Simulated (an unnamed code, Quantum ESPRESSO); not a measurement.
# N (P6_3/mmc): what a setting does to the phonons, part 2 of 6

Wanted: convergence of the phonon frequencies of N (P6_3/mmc).

Quantum ESPRESSO 7.5; DFT LDA, scalar-relativistic, plane waves, PseudoDojo stringent norm-conserving pseudopotentials.

So far. Step 2 (A first look): A gap of 6.9 eV opens on this mesh, so the crystal is taken as an insulator; the start stands at -1.7 GPa. Step 4 (Self-consistent run for the response): The cell stands at -0.002 GPa, close enough for phonons. The relaxed cell has a = 3.515, c = 6.833 Å (conventional setting).

### Step 5. Linear response at Γ

At q = 0 one unit cell holds all displacements; symmetry groups them into irreducible representations that are solved one by one. The response to a field gives ε∞ and the Born charges, which polar modes need.

Contents of ph.in:

```
phonons
&inputph
   prefix = 'x'
   outdir = './tmp'
   fildyn = 'g.dyn'
   tr2_ph = 1.0d-18
   epsil = .true.
/
0.000000000000 0.000000000000 0.000000000000
```

The run is started by

```sh
$ OMP_NUM_THREADS=1 mpirun -n 4 ph.x -nk 4 -in ph.in > ph.out
```

The program printed:

```text
[banners, grids, parts of the stress and lines that vanish by symmetry left out]
[banner, memory and clock lines left out]
Program PHONON v.7.5

     ./tmp/x.save/

     IMPORTANT: XC functional enforced from input :
     Exchange-correlation= PW
                           (   1   4   0   0   0   0   0)
     Any further DFT definition will be discarded
     Please, verify this is what you really want

     G-vector sticks info

     Reading collected, re-writing distributed wavefunctions in ./tmp/

     Number and degeneracy of irreps per q-point
       N         xq(1)         xq(2)         xq(3)   N irreps
       1   0.000000000   0.000000000   0.000000000       8
        1   1   2   2   1   1   2   2

     Calculation of q =    0.0000000   0.0000000   0.0000000

     phonons

     bravais-lattice index     =            0
     lattice parameter (alat)  =       6.6433  a.u.
     unit-cell volume          =     493.5506 (a.u.)^3
     number of atoms/cell      =            4
     number of atomic types    =            1
     kinetic-energy cut-off    =      84.0000  Ry
     charge density cut-off    =     336.0000  Ry
     convergence threshold     =      1.0E-18
     beta                      =       0.7000
     number of iterations used =            4
     Exchange-correlation= PW
                           (   1   4   0   0   0   0   0)

     celldm(1)=    6.64328  celldm(2)=    0.00000  celldm(3)=    0.00000
     celldm(4)=    0.00000  celldm(5)=    0.00000  celldm(6)=    0.00000

     crystal axes: (cart. coord. in units of alat)
               a(1) = (  1.0000  0.0000  0.0000 )
               a(2) = ( -0.5000  0.8660  0.0000 )
               a(3) = (  0.0000  0.0000  1.9438 )

     reciprocal axes: (cart. coord. in units 2 pi/alat)
               b(1) = (  1.0000  0.5774 -0.0000 )
               b(2) = (  0.0000  1.1547  0.0000 )
               b(3) = (  0.0000 -0.0000  0.5145 )

     Atoms inside the unit cell:

     Cartesian axes

     site n.  atom      mass           positions (alat units)
        1  N      14.0070   tau(    1) = (   -0.00000    0.57735    0.64211  )
        2  N      14.0070   tau(    2) = (   -0.00000    0.57735    0.32979  )
        3  N      14.0070   tau(    3) = (    0.50000    0.28868    1.61402  )
        4  N      14.0070   tau(    4) = (    0.50000    0.28868    1.30169  )

     Computing dynamical matrix for
                    q = (   0.0000000   0.0000000   0.0000000 )

     25 Sym.Ops. (with q -> -q+G )

     G cutoff =  375.6167  (  51429 G-vectors)     FFT grid: ( 40, 40, 80)
     number of k points=    21
                       cart. coord. in units 2pi/alat
        k(    1) = (   0.0000000   0.0000000   0.0000000), wk =   0.0138889
        k(    2) = (   0.0000000   0.0000000   0.1286137), wk =   0.0277778
        k(    3) = (   0.0000000   0.0000000  -0.2572273), wk =   0.0138889
        [... further k-points left out ...]

     PseudoPot. # 1 for N  read from file:
     ./pseudo/N.upf
     Pseudo is Norm-conserving + core correction, Zval =  5.0
     Using radial grid of 1058 points,  4 beta functions with:
                l(1) =   0
                l(2) =   0
                l(3) =   1
                l(4) =   1

     Mode symmetry, D_6h(6/mmm) point group:

     Electric field:
     Dielectric constant
     Born effective charges as d Force / d E

     Atomic displacements:
     There are    8 irreducible representations

     Representation     1      1 modes -  To be done

     Representation     2      1 modes -  To be done

     Representation     3      2 modes -  To be done

     Representation     4      2 modes -  To be done

     Representation     5      1 modes -  To be done

     Representation     6      1 modes -  To be done

     Representation     7      2 modes -  To be done

     Representation     8      2 modes -  To be done

     Alpha used in Ewald sum =   2.8000

     Electric Fields Calculation

      iter #   1   av.it.:   6.7
      thresh= 1.000E-02 alpha_mix =  0.700 |ddv_scf|^2 =  5.361E-07

      iter #   2   av.it.:  11.4
      thresh= 7.322E-05 alpha_mix =  0.700 |ddv_scf|^2 =  1.940E-06

      iter #   3   av.it.:   8.6
      thresh= 1.393E-04 alpha_mix =  0.700 |ddv_scf|^2 =  1.685E-09

      iter #   4   av.it.:  11.6
      thresh= 4.104E-06 alpha_mix =  0.700 |ddv_scf|^2 =  5.615E-11

      iter #   5   av.it.:  11.3
      thresh= 7.493E-07 alpha_mix =  0.700 |ddv_scf|^2 =  1.530E-12

      iter #   6   av.it.:  10.4
      thresh= 1.237E-07 alpha_mix =  0.700 |ddv_scf|^2 =  9.746E-14

      iter #   7   av.it.:  10.3
      thresh= 3.122E-08 alpha_mix =  0.700 |ddv_scf|^2 =  1.782E-17

      iter #   8   av.it.:  11.7
      thresh= 4.221E-10 alpha_mix =  0.700 |ddv_scf|^2 =  7.507E-20

     End of electric fields calculation

          Dielectric constant in cartesian axis

          (       1.665655038       0.000000001       0.000000000 )
          (       0.000000001       1.665655039      -0.000000000 )
          (       0.000000000      -0.000000000       2.036053058 )

          Effective charges (d Force / dE) in cartesian axis without acoustic sum rule applied (asr)

           atom    1  N     Mean Z*:        0.00010
      Ex  (        0.00017       -0.00000        0.00000 )
      Ey  (       -0.00000        0.00017        0.00000 )
      Ez  (       -0.00000        0.00000       -0.00006 )
           atom    2  N     Mean Z*:        0.00010
      Ex  (        0.00017       -0.00000       -0.00000 )
      Ey  (       -0.00000        0.00017       -0.00000 )
      Ez  (        0.00000       -0.00000       -0.00006 )
           atom    3  N     Mean Z*:        0.00010
      Ex  (        0.00017       -0.00000        0.00000 )
      Ey  (       -0.00000        0.00017       -0.00000 )
      Ez  (        0.00000        0.00000       -0.00006 )
           atom    4  N     Mean Z*:        0.00010
      Ex  (        0.00017       -0.00000       -0.00000 )
      Ey  (       -0.00000        0.00017        0.00000 )
      Ez  (       -0.00000        0.00000       -0.00006 )

          Effective charges Sum: Mean:        0.00038
              0.00070       -0.00000        0.00000
             -0.00000        0.00070        0.00000
             -0.00000        0.00000       -0.00026

          Effective charges (d Force / dE) in cartesian axis with asr applied:
           atom    1  N     Mean Z*:       -0.00000
      E*x (       -0.00000       -0.00000        0.00000 )
      E*y (       -0.00000       -0.00000        0.00000 )
      E*z (       -0.00000       -0.00000       -0.00000 )
           atom    2  N     Mean Z*:        0.00000
      E*x (       -0.00000       -0.00000       -0.00000 )
      E*y (       -0.00000        0.00000       -0.00000 )
      E*z (        0.00000       -0.00000       -0.00000 )
           atom    3  N     Mean Z*:        0.00000
      E*x (        0.00000        0.00000        0.00000 )
      E*y (        0.00000        0.00000       -0.00000 )
      E*z (        0.00000        0.00000        0.00000 )
           atom    4  N     Mean Z*:        0.00000
      E*x (        0.00000        0.00000       -0.00000 )
      E*y (        0.00000        0.00000        0.00000 )
      E*z (       -0.00000       -0.00000       -0.00000 )

     Representation #   1 mode #   1

     Self-consistent Calculation

      iter #   1   av.it.:   6.9
      thresh= 1.000E-02 alpha_mix =  0.700 |ddv_scf|^2 =  1.468E-06

      iter #   2   av.it.:  10.7
      thresh= 1.212E-04 alpha_mix =  0.700 |ddv_scf|^2 =  7.988E-08

      iter #   3   av.it.:  10.7
      thresh= 2.826E-05 alpha_mix =  0.700 |ddv_scf|^2 =  3.232E-10

      iter #   4   av.it.:  11.0
      thresh= 1.798E-06 alpha_mix =  0.700 |ddv_scf|^2 =  1.490E-11

      iter #   5   av.it.:  10.4
      thresh= 3.860E-07 alpha_mix =  0.700 |ddv_scf|^2 =  3.141E-14

      iter #   6   av.it.:  10.6
      thresh= 1.772E-08 alpha_mix =  0.700 |ddv_scf|^2 =  1.704E-16

[...]
End of self-consistent calculation

     Convergence has been achieved

     Representation #   2 mode #   2

     Self-consistent Calculation

[...]
End of self-consistent calculation

     Convergence has been achieved

     Representation #   3 modes #   3   4

     Self-consistent Calculation

[...]
End of self-consistent calculation

     Convergence has been achieved

     Representation #   4 modes #   5   6

     Self-consistent Calculation

[...]
End of self-consistent calculation

     Convergence has been achieved

     Representation #   5 mode #   7

     Self-consistent Calculation

[...]
End of self-consistent calculation

     Convergence has been achieved

     Representation #   6 mode #   8

     Self-consistent Calculation

[...]
End of self-consistent calculation

     Convergence has been achieved

     Representation #   7 modes #   9  10

     Self-consistent Calculation

[...]
End of self-consistent calculation

     Convergence has been achieved

     Representation #   8 modes #  11  12

     Self-consistent Calculation

      iter #   1   av.it.:   6.7
      thresh= 1.000E-02 alpha_mix =  0.700 |ddv_scf|^2 =  4.572E-08

      iter #   2   av.it.:  12.3
      thresh= 2.138E-05 alpha_mix =  0.700 |ddv_scf|^2 =  3.458E-10

      iter #   3   av.it.:  12.6
      thresh= 1.860E-06 alpha_mix =  0.700 |ddv_scf|^2 =  1.870E-11

      iter #   4   av.it.:  12.2
      thresh= 4.325E-07 alpha_mix =  0.700 |ddv_scf|^2 =  2.391E-14

      iter #   5   av.it.:  12.4
      thresh= 1.546E-08 alpha_mix =  0.700 |ddv_scf|^2 =  7.570E-17

      iter #   6   av.it.:  12.0
      thresh= 8.700E-10 alpha_mix =  0.700 |ddv_scf|^2 =  3.710E-18

      iter #   7   av.it.:  12.3
      thresh= 1.926E-10 alpha_mix =  0.700 |ddv_scf|^2 =  3.834E-21

     End of self-consistent calculation

     Convergence has been achieved

     Number of q in the star =    1
     List of q in the star:
          1   0.000000000   0.000000000   0.000000000

          Dielectric constant in cartesian axis

          (       1.665655038       0.000000001       0.000000000 )
          (       0.000000001       1.665655039      -0.000000000 )
          (       0.000000000      -0.000000000       2.036053058 )

          Effective charges (d Force / dE) in cartesian axis without acoustic sum rule applied (asr)

           atom    1  N     Mean Z*:        0.00010
      Ex  (        0.00017       -0.00000        0.00000 )
      Ey  (       -0.00000        0.00017        0.00000 )
      Ez  (       -0.00000        0.00000       -0.00006 )
           atom    2  N     Mean Z*:        0.00010
      Ex  (        0.00017       -0.00000       -0.00000 )
      Ey  (       -0.00000        0.00017       -0.00000 )
      Ez  (        0.00000       -0.00000       -0.00006 )
           atom    3  N     Mean Z*:        0.00010
      Ex  (        0.00017       -0.00000        0.00000 )
      Ey  (       -0.00000        0.00017       -0.00000 )
      Ez  (        0.00000        0.00000       -0.00006 )
           atom    4  N     Mean Z*:        0.00010
      Ex  (        0.00017       -0.00000       -0.00000 )
      Ey  (       -0.00000        0.00017        0.00000 )
      Ez  (       -0.00000        0.00000       -0.00006 )

          Effective charges Sum: Mean:        0.00038
              0.00070       -0.00000        0.00000
             -0.00000        0.00070        0.00000
             -0.00000        0.00000       -0.00026

          Effective charges (d Force / dE) in cartesian axis with asr applied:
           atom    1  N     Mean Z*:       -0.00000
      E*x (       -0.00000       -0.00000        0.00000 )
      E*y (       -0.00000       -0.00000        0.00000 )
      E*z (       -0.00000       -0.00000       -0.00000 )
           atom    2  N     Mean Z*:        0.00000
      E*x (       -0.00000       -0.00000       -0.00000 )
      E*y (       -0.00000        0.00000       -0.00000 )
      E*z (        0.00000       -0.00000       -0.00000 )
           atom    3  N     Mean Z*:        0.00000
      E*x (        0.00000        0.00000        0.00000 )
      E*y (        0.00000        0.00000       -0.00000 )
      E*z (        0.00000        0.00000        0.00000 )
           atom    4  N     Mean Z*:        0.00000
      E*x (        0.00000        0.00000       -0.00000 )
      E*y (        0.00000        0.00000        0.00000 )
      E*z (       -0.00000       -0.00000       -0.00000 )

     Diagonalizing the dynamical matrix

     q = (    0.000000000   0.000000000   0.000000000 )

 **************************************************************************
     freq (    1) =      -2.113342 [THz] =     -70.493495 [cm-1]
     freq (    2) =      -2.113342 [THz] =     -70.493495 [cm-1]
     freq (    3) =       0.033132 [THz] =       1.105165 [cm-1]
     freq (    4) =       0.033132 [THz] =       1.105165 [cm-1]
     freq (    5) =       0.049355 [THz] =       1.646305 [cm-1]
     freq (    6) =       2.461457 [THz] =      82.105362 [cm-1]
     freq (    7) =       2.461457 [THz] =      82.105362 [cm-1]
     freq (    8) =       2.828124 [THz] =      94.336060 [cm-1]
     freq (    9) =       3.234390 [THz] =     107.887637 [cm-1]
     freq (   10) =       3.234390 [THz] =     107.887637 [cm-1]
     freq (   11) =      70.853091 [THz] =    2363.404712 [cm-1]
     freq (   12) =      70.910146 [THz] =    2365.307867 [cm-1]
 **************************************************************************

     Mode symmetry, D_6h(6/mmm) point group:

     freq (   1-   2) =        -70.5  [cm-1]   --> E_2u
     freq (   3-   4) =          1.1  [cm-1]   --> E_1u            I
     freq (   5-   5) =          1.6  [cm-1]   --> A_2u            I
     freq (   6-   7) =         82.1  [cm-1]   --> E_2g            R
     freq (   8-   8) =         94.3  [cm-1]   --> B_1g
     freq (   9-  10) =        107.9  [cm-1]   --> E_1g            R
     freq (  11-  11) =       2363.4  [cm-1]   --> A_1g            R
     freq (  12-  12) =       2365.3  [cm-1]   --> B_2u
```

Numbers from this step:

* miss of the charge sum rule: 6.80e-4 e
* largest acoustic frequency at the zone centre before the sum rule: 1.65 cm⁻¹
* highest optical zone-centre mode (no LO-TO term): 2365 cm⁻¹
* lowest optical zone-centre mode: -70.49 cm⁻¹
* mean high-frequency dielectric constant: 1.789

Born charge (rows field, columns displacement), before the sum rule (e), principal values of the symmetric part by kind of site:

| atom | atoms with these values | low | middle | high | mean |
| --- | --- | --- | --- | --- | --- |
| N1 | 4 | -0.0001 | 0.0002 | 0.0002 | 0.0001 |

In full for N1:

```
 0.0002  0.0000  0.0000
 0.0000  0.0002  0.0000
 0.0000  0.0000 -0.0001
```

High-frequency dielectric tensor:

```
1.67 0.00 0.00
0.00 1.67 0.00
0.00 0.00 2.04
```

The acoustic modes at Γ come out as far as 1.6 cm⁻¹ from zero, where they should vanish, a small numerical error; the Born charges miss their sum rule by 6.8e-4 e, which is good. The lowest optical mode is imaginary, 70i cm⁻¹, an instability at this level and on this k mesh.

### Step 6. Modes with the sum rule

A rigid shift of the crystal must cost nothing, but grids and finite bases break this; the acoustic sum rule is imposed before the matrix is diagonalised again.

Contents of dynmat.in:

```
&input
   fildyn = 'g.dyn'
   asr = 'crystal'
   fileig = 'dynmat.eig'
   lperm = .true.
/
```

The run is started by

```sh
$ dynmat.x -in dynmat.in > dynmat.out
```

The program printed:

```text
[banner, memory and clock lines left out]
Program DYNMAT v.7.5

     Reading Dynamical Matrix from file g.dyn
     ...Force constants read
     ...epsilon and Z* read
     Acoustic Sum Rule: || Z*(ASR) - Z*(orig)|| =    5.111069E-04
     Acoustic Sum Rule: ||dyn(ASR) - dyn(orig)||=    3.400750E-06
     A direction for q was not specified:TO-LO splitting will be absent

     Polarizability (A^3 units)
     multiply by 0.791740 for Clausius-Mossotti correction
         3.874132    0.000000    0.000000
         0.000000    3.874132   -0.000000
         0.000000   -0.000000    6.029860

     IR activities are in (D/A)^2/amu units

# mode   [cm-1]    [THz]      IR
    1    -70.49   -2.1133    0.0000
    2    -70.49   -2.1133    0.0000
    3     -0.00   -0.0000    0.0000
    4      0.00    0.0000    0.0000
    5      0.00    0.0000    0.0000
    6     82.11    2.4615    0.0000
    7     82.11    2.4615    0.0000
    8     94.34    2.8281    0.0000
    9    107.89    3.2344    0.0000
   10    107.89    3.2344    0.0000
   11   2363.40   70.8531    0.0000
   12   2365.31   70.9101    0.0000

Electronic dielectric permittivity tensor (relative, adimensional)
         1.665655    0.000000    0.000000
         0.000000    1.665655   -0.000000
         0.000000   -0.000000    2.036053

 ... with zone-center polar mode contributions
         1.665655    0.000000    0.000000
         0.000000    1.665655    0.000000
         0.000000    0.000000    2.036053

[end of the log left out, with the tail of the file of modes that dynmat.x writes under the same name]
```

Unit eigenvectors of the mass-weighted matrix after the sum rule; no LO-TO term. Modes at Γ (negative means imaginary):

```csv
mode,frequency (cm⁻¹)
1,-70.5
2,-70.5
3,0.0
4,0.0
5,0.0
6,82.1
7,82.1
8,94.3
9,107.9
10,107.9
11,2363.4
12,2365.3
```

Displacements in mode 1 (-70.5 cm⁻¹), the largest set to 1:
```
N1  -0.04  1.00  0.00
N2   0.04 -1.00  0.00
N3   0.04 -1.00  0.00
N4  -0.04  1.00  0.00
```

Displacements in mode 9 (107.9 cm⁻¹), the largest set to 1:
```
N1  -0.08  1.00  0.00
N2   0.08 -1.00  0.00
N3  -0.08  1.00  0.00
N4   0.08 -1.00  0.00
```

The rule moves no optical mode by more than 0.1 cm⁻¹.

[end of part 2 of 6]

[Host names and launcher messages were left out of these logs when they were recorded.]

[Logs are printed without paths, hosts, clocks, repeated set-up lines and the standing remarks that a program may print on its own settings, such as how far it seeks lower states.]

[Hosts, paths, dates, database ids (printed as entryN), source tags and the programs' standing remarks are cut or masked in the printed files.]
